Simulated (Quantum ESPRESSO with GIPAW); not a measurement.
# 17O shielding of ZrO2 under strain

GIPAW runs (PBEsol, plane-wave PAW from pslibrary 1.0.0 recipes, cutoffs 55 and 330 Ry, one 5×5×4 mesh for all shielding runs; Quantum ESPRESSO with GIPAW, a patched development version; no spin-orbit coupling, no macroscopic shape term) on ZrO2, space group P4_2/nmc before straining. The cell below is strained in the basal plane, with the c axis held, and the atoms are relaxed in pw.x at each strain, zero included.

```
Zr O
1.0
     3.59610    0.00000    0.00000
     0.00000    3.59610    0.00000
     0.00000    0.00000    5.17700
Zr O
2 4
Direct
  0.50000 0.50000 0.50000
  0.00000 0.00000 0.00000
  0.50000 0.00000 0.79911
  0.50000 0.00000 0.29911
  0.00000 0.50000 0.70089
  0.00000 0.50000 0.20089
```

The cell is an entry of the Crystallography Open Database; it need not be the form that is stable at ambient conditions.

The bonds are those of O (atom 3; bound to Zr4). One row is withheld.

| strain (%) | mean bond (Å) | σ_iso Zr (ppm) | σ_iso O (ppm) | span O (ppm) |
| --- | --- | --- | --- | --- |
| -2 | 2.1938 | 1701.66 | -181.76 | 93.8 |
| -1.5 | 2.2016 | 1693.89 | -182.47 | 99.7 |
| -1 | 2.2094 | ? | ? | ? |
| 0 | 2.2250 | 1669.53 | -185.65 | 119.0 |
| +0.5 | 2.2327 | 1663.03 | -187.62 | 123.3 |
| +1 | 2.2408 | 1652.97 | -188.76 | 132.8 |
| +2 | 2.2568 | 1635.89 | -192.62 | 147.6 |

**Task.** Fit σ_iso of O against strain, judge whether a straight line is enough, and predict the withheld row at -1 %.

1. With n = 6: Σx = 0.000, Σy = -1118.88, Σx² = 11.5000, Σxy = -30.585.

2. Slope b = (nΣxy − ΣxΣy)/(nΣx² − (Σx)²) = -2.66 ppm per %, intercept a = (Σy − bΣx)/n = -186.48 ppm.

3. Residuals (run less line), in the order of the table: -0.60, +0.02, +0.83, +0.19, +0.38, -0.82 ppm. They bend in one sense; the largest is 7.6 % of the range of σ, so a quadratic term is needed: σ = -185.84 − 2.725 x − 0.333 x², with residuals of 0.33 ppm or less.

4. At -1 % (inside the fitted range) the line gives -183.82 ppm and the parabola -183.45 ppm.

5. The run gives:

| strain (%) | mean bond (Å) | σ_iso Zr (ppm) | σ_iso O (ppm) | span O (ppm) |
| --- | --- | --- | --- | --- |
| -1 | 2.2094 | 1685.97 | -183.37 | 105.8 |

Prediction less run: the line misses by -0.45 ppm, the parabola by -0.08 ppm. By the parabola, a strain of +1 % changes σ of O by -3.06 ppm and one of −1 % by +2.39 ppm; the mean slope is -2.66 ppm per %, or 1.7 ppm for 0.01 Å of mean bond length. The shift moves the opposite way, scaled by the slope of a reference line. Over the table σ of Zr goes from 1701.66 to 1635.89 ppm. Zero strain is the database's lattice with relaxed atoms, not this functional's rest cell, and neither cutoff nor mesh was tested for the slopes. The omitted shape term, common to all sites, changes with strain too. This build of gipaw.x prints that it is not audited and that its numbers are no references by themselves. The relaxations ran on cheaper settings and stop at small residual forces, which adds noise that small residuals can't be told from. 17O is quadrupolar, so a real line also moves with the field gradient, which is not computed here. pw.x warned of eigenvalues not converged in some cycles of these runs, which then met the threshold.

Wall times in the study that this comes from, which may hold more runs than are used here (PBEsol, ZrO2, 6 atoms, k-mesh 5×5×4, cutoff 55 Ry), all on 4 MPI ranks of Arm Neoverse V1, shared host:

| program | run | runs | wall time |
| --- | --- | --- | --- |
| Quantum ESPRESSO's pw.x | SCF | 7 | 39 to 62 s each |
| Quantum ESPRESSO's gipaw.x | NMR shieldings | 7 | 2.7 to 4.4 min each |

Each time is that of one step. Some steps read the files of earlier runs, which need not all be listed here.

[Banner, clock, file and message-heading lines were taken out of the pw.x and gipaw.x logs.]

[Logs are printed without paths, hosts, clocks, repeated set-up lines and the standing remarks that a program may print on its own settings, such as how far it seeks lower states.]

[Hosts, paths, dates, database ids (printed as entryN), source tags and the programs' standing remarks are cut or masked in the printed files.]

[This study's Quantum ESPRESSO runs used a patched development version (8.0dev).]
